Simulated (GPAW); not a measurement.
# Zr L₃-edge XANES of Zr on a B site (antisite) in ZrB, part 3 of 3

Aim: near-edge spectra at the defect, next to it and farther off in Zr on a B site (antisite) in ZrB.

GPAW 26.7.0; X-ray absorption from dipole matrix elements to empty bands, plane-wave PAW PBE.

So far. Step 5 (Spectrum with XCH, Zr atom 9): Main maxima below 27 eV (height): 1.6 eV (2.45), 6.0 eV (1.23), 11.4 eV (0.79) and 16.8 eV (0.93). At an L edge the dipole rule selects empty d (and weakly s) states on the absorber, and the strong line at the onset measures the empty part of its d band.

### 7. Spectrum with XCH, B atom 10

The holes are 6.6 Å apart. The excited electron is kept in the cell, where it fills the lowest empty states and screens the hole. After the field has converged, empty bands are computed with the density fixed and the dipole matrix elements are summed.

The absorber has 6 Zr at 2.33 Å (octahedral; 3.3 Å from the defect atom).

File xas.py:

```python
import numpy as np
from ase import Atoms
from ase.parallel import parprint, paropen
from gpaw import GPAW, PW, FermiDirac, Mixer, MixerDif, setup_paths
from gpaw.test import gen
setup_paths.insert(0, '.')
gen('B', name='fch1s', xcname='PBE', corehole=(1, 0, 1), write_xml=True)
from gpaw.mpi import world
world.barrier()

atoms = Atoms('Zr9B7',
    cell=[[0, 4.65, 4.65],
     [4.65, 0, 4.65],
     [4.65, 4.65, 0]],
    scaled_positions=[[0, 0, 0],
     [0.9862076, 0.9862076, 0.5137924],
     [0.9862076, 0.5137924, 0.9862076],
     [0.5137924, 0.9862076, 0.9862076],
     [0.9862076, 0.5137924, 0.5137924],
     [0.5137924, 0.9862076, 0.5137924],
     [0.5137924, 0.5137924, 0.9862076],
     [0.5, 0.5, 0.5],
     [0.25, 0.25, 0.25],
     [0.25, 0.25, 0.75],
     [0.25, 0.75, 0.25],
     [0.75, 0.25, 0.25],
     [0.25, 0.75, 0.75],
     [0.75, 0.25, 0.75],
     [0.75, 0.75, 0.25],
     [0.75, 0.75, 0.75]],
    magmoms=[0.0, 0.0, 0.0, 0.0, 0.0, 0.0, 0.0, 0.0, 0.5, 0.0, 0.0, 0.0, 0.0, 0.0, 0.0, 0.0],
    pbc=True)
atoms.calc = calc = GPAW(legacy_gpaw=True, mode=PW(400, force_complex_dtype=True), xc='PBE', setups={9: 'fch1s'},
    kpts={'size': (4, 4, 4), 'gamma': True}, occupations=FermiDirac(0.1),
    charge=-1, mixer=MixerDif(0.05, 8, 50), maxiter=150,
    convergence={'density': 0.0001, 'eigenstates': 1e-6}, txt='scf.txt')
energy = atoms.get_potential_energy() + calc.get_reference_energy()
ef = calc.get_fermi_level()
out = dict(energy=energy, fermi=ef, forces=atoms.get_forces().tolist(), magmoms=atoms.get_magnetic_moments().tolist())
parprint(f'all-electron energy {energy:.4f} eV, Fermi level {ef:.4f} eV')
ev = np.array([[calc.get_eigenvalues(k, s) for k in range(len(calc.get_ibz_k_points()))] for s in range(calc.get_number_of_spins())])
out['homo'], out['lumo'], out['counts'] = ev[ev < ef].max(), ev[ev > ef].min(), sorted(set((ev < ef).sum((0, 2)).tolist()))
out['filled'] = (ev[:, 0] < ef).sum(1).tolist()

from ase.units import Ha
from gpaw.xas import dipole_matrix_elements
nb = int(calc.get_number_of_electrons() / 2) + 141
top, nb = nb, nb + 8 + nb // 12
nscf = calc.fixed_density(kpts={'size': (5, 5, 5), 'gamma': True}, nbands=nb,
    convergence={'bands': top, 'eigenstates': 5e-3}, maxiter=60, txt='nscf.txt')
cell = atoms.cell.array
ops = [cell.T @ U.T @ np.linalg.inv(cell.T) for U in nscf.wfs.kd.symmetry.op_scc]
E = np.arange(-6, 28, 0.1)
fwhm = np.interp(E, [4, 25], [0.9, 3.5])
Y, X, zero, highest = 0, 0, 1e9, 1e9
for spin in range(nscf.get_number_of_spins()):
    wfs = nscf.wfs
    mine = wfs.bd.get_slice()  # this rank's bands
    A = dipole_matrix_elements(wfs.setups[9])
    eps = np.zeros((wfs.kd.nibzkpts, nb))
    d = np.zeros((3, A.shape[1], wfs.kd.nibzkpts, nb), complex)
    for kpt in wfs.kpt_u:
        if kpt.s == spin and 9 in kpt.P_ani:
            eps[kpt.k, mine] = kpt.eps_n * Ha
            d[:, :, kpt.k, mine] = (kpt.weight * wfs.nspins / 2) ** 0.5 * np.inner(A, kpt.P_ani[9])
    world.sum(eps)
    world.sum(d)
    T = np.einsum('amkn,bmkn->abkn', d, d.conj()).real
    T = sum(np.einsum('ai,ijkn,bj->abkn', R, T, R) for R in ops) / len(ops)
    empty = eps > ef
    zero, highest = min(zero, eps[empty].min()), min(highest, eps[:, top - 1].min())
    lines = [(eps, T, empty)] if spin == 0 else lines + [(eps, T, empty)]
for eps, T, empty in lines:
    f = np.einsum('aakn->akn', T).reshape(3, -1)
    x = eps.ravel() - zero
    w = np.interp(x, E, fwhm) / 2.35482
    g = np.exp(-0.5 * ((E[:, None] - x) / w) ** 2) / (w * (2 * np.pi) ** 0.5)
    Y = Y + (f * empty.ravel()) @ g.T
    X = X + (f * ~empty.ravel()) @ g.T
out.update(E=E.round(2).tolist(), xas=Y.tolist(), xes=X.tolist(), zero=zero, valid=highest - zero, nk=len(eps), nb=nb)
for i in range(0, len(E), 10):
    parprint(f'{E[i]:7.2f}', *(f'{v:10.3e}' for v in Y[:, i]))
import json
with paropen('out.json', 'w') as f:
    json.dump(out, f)
```

Started as:

```sh
OMP_NUM_THREADS=1 mpirun -n 4 gpaw python xas.py
```

Numbers of over 12 decimals in the logs are rounded to 6 here.

Log:

```text
Input parameters:
  charge: -1
  convergence: {density: 0.0001,
                eigenstates: 1e-06}
  kpts: {gamma: True,
         size: (4, 4, 4)}
  maxiter: 150
  mixer: {backend: pulay,
          beta: 0.05,
          method: difference,
          nmaxold: 8,
          weight: 50}
  mode: {ecut: 400.0,
         force_complex_dtype: True,
         name: pw}
  occupations: {fixmagmom: False,
[...]
2s:      -0.872538    -0.873275
2p:      -0.649578    -0.650581
*d:                   -0.077574
*f:                   -0.014711
-------------------------------
all-electron energy -885652.3509 eV, Fermi level 11.7011 eV
  -6.00  1.117e-58  1.117e-58  2.300e-59
  -5.00  2.833e-42  2.833e-42  7.951e-43
  -4.00  7.917e-29  7.917e-29  3.056e-29
  -3.00  2.471e-18  2.471e-18  1.333e-18
[...]
26.00  5.566e-04  5.566e-04  5.106e-04
  27.00  6.232e-04  6.232e-04  6.222e-04
[key lines of the parts left out:]
Converged after 20 iterations.
Dipole moment: (10.611603, 10.611603, 10.765987) |e|*Ang
Free energy:   -130.982185
Fermi level: 11.70108
```

Wall time 7.9 min (4 MPI ranks of Arm Neoverse V1, shared host); peak memory 0.9 GiB; 32 min of CPU time.

The B K spectrum, B atom 10, excited-electron core hole (neutral cell) (energy from the lowest empty level; intensity scaled to a mean of 1 over the first 20 eV):

| E (eV) | isotropic | ε ∥ x | ε ∥ z |
| --- | --- | --- | --- |
| -2.00 | 0.00 | 0.00 | 0.00 |
| -1.25 | 0.00 | 0.00 | 0.00 |
| -0.50 | 0.09 | 0.08 | 0.11 |
| 0.25 | 0.63 | 0.65 | 0.59 |
| 1.00 | 1.15 | 1.48 | 0.49 |
| 1.75 | 1.14 | 1.36 | 0.68 |
| 2.50 | 0.97 | 0.91 | 1.08 |
| 3.25 | 0.84 | 0.68 | 1.15 |
| 4.00 | 0.86 | 0.76 | 1.06 |
| 4.75 | 1.30 | 1.28 | 1.34 |
| 5.50 | 1.43 | 1.30 | 1.70 |
| 6.25 | 1.37 | 1.27 | 1.56 |
| 7.00 | 1.07 | 1.19 | 0.85 |
| 7.75 | 0.89 | 1.05 | 0.56 |
| 8.50 | 0.64 | 0.77 | 0.39 |
| 9.25 | 0.67 | 0.74 | 0.55 |
| 10.00 | 0.85 | 0.92 | 0.70 |
| 10.75 | 1.19 | 1.25 | 1.06 |
| 11.50 | 1.47 | 1.47 | 1.47 |
| 12.25 | 1.48 | 1.43 | 1.59 |
| 13.00 | 1.30 | 1.21 | 1.47 |
| 13.75 | 1.17 | 1.09 | 1.35 |
| 14.50 | 1.17 | 1.10 | 1.32 |
| 15.25 | 1.13 | 1.06 | 1.26 |
| 16.00 | 1.01 | 0.95 | 1.12 |
| 16.75 | 0.87 | 0.84 | 0.92 |
| 17.50 | 0.72 | 0.74 | 0.68 |
| 18.25 | 0.57 | 0.62 | 0.49 |
| 19.00 | 0.47 | 0.51 | 0.39 |
| 19.75 | 0.40 | 0.42 | 0.36 |
| 20.50 | 0.36 | 0.37 | 0.35 |
| 21.25 | 0.34 | 0.34 | 0.33 |
| 22.00 | 0.33 | 0.33 | 0.32 |
| 22.75 | 0.34 | 0.35 | 0.33 |
| 23.50 | 0.39 | 0.41 | 0.37 |
| 24.25 | 0.46 | 0.48 | 0.43 |
| 25.00 | 0.53 | 0.55 | 0.49 |
| 25.75 | 0.59 | 0.61 | 0.55 |
| 26.50 | 0.65 | 0.67 | 0.63 |
| 27.25 | 0.73 | 0.72 | 0.74 |

Main maxima below 24 eV (height): 1.3 eV (1.17), 5.8 eV (1.48) and 11.9 eV (1.51). A K edge sees empty p states on the absorber.

The total-energy difference is 185.38 eV. The functional leaves an error of a few eV in such absolute values.

### 8. Spectrum with XCH, B atom 16

The holes are 6.6 Å apart. The excited electron is kept in the cell, where it fills the lowest empty states and screens the hole. After the field has converged, empty bands are computed with the density fixed and the dipole matrix elements are summed.

The absorber has 6 Zr at 2.20 Å (octahedral; 4.7 Å from the defect atom).

xas.py: that of step 7 with these lines changed.

```diff
@@ -32,3 +32,3 @@
     pbc=True)
-atoms.calc = calc = GPAW(legacy_gpaw=True, mode=PW(400, force_complex_dtype=True), xc='PBE', setups={9: 'fch1s'},
+atoms.calc = calc = GPAW(legacy_gpaw=True, mode=PW(400, force_complex_dtype=True), xc='PBE', setups={15: 'fch1s'},
     kpts={'size': (4, 4, 4), 'gamma': True}, occupations=FermiDirac(0.1),
@@ -58,3 +58,3 @@
     mine = wfs.bd.get_slice()  # this rank's bands
-    A = dipole_matrix_elements(wfs.setups[9])
+    A = dipole_matrix_elements(wfs.setups[15])
     eps = np.zeros((wfs.kd.nibzkpts, nb))
@@ -62,5 +62,5 @@
     for kpt in wfs.kpt_u:
-        if kpt.s == spin and 9 in kpt.P_ani:
+        if kpt.s == spin and 15 in kpt.P_ani:
             eps[kpt.k, mine] = kpt.eps_n * Ha
-            d[:, :, kpt.k, mine] = (kpt.weight * wfs.nspins / 2) ** 0.5 * np.inner(A, kpt.P_ani[9])
+            d[:, :, kpt.k, mine] = (kpt.weight * wfs.nspins / 2) ** 0.5 * np.inner(A, kpt.P_ani[15])
     world.sum(eps)
```

Log:

```text
Input parameters:
  charge: -1
  convergence: {density: 0.0001,
                eigenstates: 1e-06}
  kpts: {gamma: True,
         size: (4, 4, 4)}
  maxiter: 150
  mixer: {backend: pulay,
          beta: 0.05,
          method: difference,
          nmaxold: 8,
          weight: 50}
  mode: {ecut: 400.0,
         force_complex_dtype: True,
         name: pw}
  occupations: {fixmagmom: False,
[...]
2s:      -0.872538    -0.873275
2p:      -0.649578    -0.650581
*d:                   -0.077574
*f:                   -0.014711
-------------------------------
all-electron energy -885652.6021 eV, Fermi level 11.6947 eV
  -6.00  1.428e-58  1.428e-58  1.428e-58
  -5.00  3.507e-42  3.507e-42  3.507e-42
  -4.00  9.278e-29  9.278e-29  9.278e-29
  -3.00  2.672e-18  2.672e-18  2.672e-18
[...]
26.00  4.819e-04  4.819e-04  4.819e-04
  27.00  5.181e-04  5.181e-04  5.181e-04
[key lines of the parts left out:]
Converged after 26 iterations.
Dipole moment: (10.517049, 10.517049, 10.517049) |e|*Ang
Free energy:   -131.250589
Fermi level: 11.69470
```

Run time: 3.5 min. Hardware: 4 MPI ranks; peak memory 0.54 GiB; 14 min of CPU time.

The B K spectrum, B atom 16, excited-electron core hole (neutral cell) (energy from the lowest empty level; intensity scaled to a mean of 1 over the first 20 eV):

| E (eV) | intensity |
| --- | --- |
| -2.0 | 0.00 |
| -1.5 | 0.00 |
| -1.0 | 0.00 |
| -0.5 | 0.07 |
| 0.0 | 0.41 |
| 0.5 | 0.87 |
| 1.0 | 0.74 |
| 1.5 | 0.54 |
| 2.0 | 0.67 |
| 2.5 | 0.59 |
| 3.0 | 0.58 |
| 3.5 | 0.69 |
| 4.0 | 0.93 |
| 4.5 | 1.30 |
| 5.0 | 1.33 |
| 5.5 | 1.40 |
| 6.0 | 1.69 |
| 6.5 | 2.10 |
| 7.0 | 2.68 |
| 7.5 | 2.69 |
| 8.0 | 1.80 |
| 8.5 | 0.88 |
| 9.0 | 0.45 |
| 9.5 | 0.31 |
| 10.0 | 0.26 |
| 10.5 | 0.30 |
| 11.0 | 0.43 |
| 11.5 | 0.64 |
| 12.0 | 0.87 |
| 12.5 | 1.07 |
| 13.0 | 1.15 |
| 13.5 | 1.14 |
| 14.0 | 1.11 |
| 14.5 | 1.12 |
| 15.0 | 1.16 |
| 15.5 | 1.16 |
| 16.0 | 1.12 |
| 16.5 | 1.05 |
| 17.0 | 0.95 |
| 17.5 | 0.84 |
| 18.0 | 0.74 |
| 18.5 | 0.68 |
| 19.0 | 0.65 |
| 19.5 | 0.65 |
| 20.0 | 0.65 |
| 20.5 | 0.63 |
| 21.0 | 0.59 |
| 21.5 | 0.54 |
| 22.0 | 0.49 |
| 22.5 | 0.47 |
| 23.0 | 0.46 |
| 23.5 | 0.48 |
| 24.0 | 0.50 |
| 24.5 | 0.53 |
| 25.0 | 0.55 |
| 25.5 | 0.56 |
| 26.0 | 0.57 |
| 26.5 | 0.59 |
| 27.0 | 0.61 |
| 27.5 | 0.65 |

Main maxima below 24 eV (height): 0.7 eV (0.91), 2.0 eV (0.67), 7.3 eV (2.81) and 15.3 eV (1.17). 

The total-energy difference is 185.13 eV.

### 9. The sites side by side

| atom | surroundings | onset shift (eV) | energy of the highest intensity below 24 eV |
| --- | --- | --- | --- |
| 10 | 6 Zr at 2.33 Å (octahedral; 3.3 Å from the defect atom) | +0.00 | 11.9 |
| 16 | 6 Zr at 2.20 Å (octahedral; 4.7 Å from the defect atom) | -0.25 | 7.3 |

On one energy scale, from the first site's zero:

| E (eV) | atom 10 | atom 16 |
| --- | --- | --- |
| -2.0 | 0.00 | 0.00 |
| -1.0 | 0.00 | 0.02 |
| 0.0 | 0.42 | 0.66 |
| 1.0 | 1.15 | 0.58 |
| 2.0 | 1.07 | 0.65 |
| 3.0 | 0.89 | 0.62 |
| 4.0 | 0.86 | 1.13 |
| 5.0 | 1.35 | 1.33 |
| 6.0 | 1.46 | 1.87 |
| 7.0 | 1.07 | 2.81 |
| 8.0 | 0.78 | 1.28 |
| 9.0 | 0.64 | 0.36 |
| 10.0 | 0.85 | 0.27 |
| 11.0 | 1.30 | 0.53 |
| 12.0 | 1.51 | 0.98 |
| 13.0 | 1.30 | 1.15 |
| 14.0 | 1.17 | 1.11 |
| 15.0 | 1.16 | 1.17 |
| 16.0 | 1.01 | 1.08 |
| 17.0 | 0.82 | 0.90 |
| 18.0 | 0.62 | 0.71 |
| 19.0 | 0.47 | 0.65 |
| 20.0 | 0.39 | 0.65 |
| 21.0 | 0.34 | 0.56 |
| 22.0 | 0.33 | 0.48 |
| 23.0 | 0.36 | 0.47 |
| 24.0 | 0.44 | 0.52 |
| 25.0 | 0.53 | 0.55 |
| 26.0 | 0.61 | 0.58 |
| 27.0 | 0.70 | 0.63 |

### 10. Results

| Item | Value |
| --- | --- |
| absorber and edge | Zr L₃, atom 9 of the ground-state input (counted from 1) |
| surroundings | 6 Zr at 2.45 Å (octahedral; the defect atom itself) |
| highest intensity below 24 eV | 1.6 eV above the zero, height 2.45 |

What this shows: The Zr L₃ edge of atom 9, with 6 Zr at 2.45 Å (octahedral; the defect atom itself), has its highest intensity of the first 24 eV at 1.6 eV above the zero, 2.5 times the mean level of the first 20 eV (Gaussian full width 1.57 eV up to 4 eV, rising linearly to 3.5 eV at 25 eV). The B K spectra of the 2 sites differ in shape by up to 44 % r.m.s. after the best shift, and their zeros spread over 0.25 eV. The hole lies in one spin channel, while the script sums the empty states of both and takes the lower zero; where the two channels are split, this blurs and shifts the curve. Only the L₃ part is meant: spin–orbit coupling of the core level isn't computed and the L₂ copy isn't added. The script folds with a Gaussian, whereas the core hole's own line is a Lorentzian, so the onset is too steep and the first peak too high. The starting moments shrank to 0.00 μB or less, so this is hardly a magnetic state. In so small a cell the defects form an ordered array, and no site is far from one.

[Banner, clock and machine lines of the logs are left out without a mark of their own.]

[Logs are printed without paths, hosts, clocks, repeated set-up lines and the standing remarks that a program may print on its own settings, such as how far it seeks lower states.]

[Hosts, paths, dates, database ids (printed as entryN), source tags and the programs' standing remarks are cut or masked in the printed files.]

[Lists of maxima count a maximum above −3 eV only where it reaches 4 % of the highest in the window and stands out from its surroundings by 2 % of it (1.5 % where it reaches 55 %); shoulders and weaker maxima are passed over, and of the rest the first, up to two pre-edge ones and the few strongest are named.]
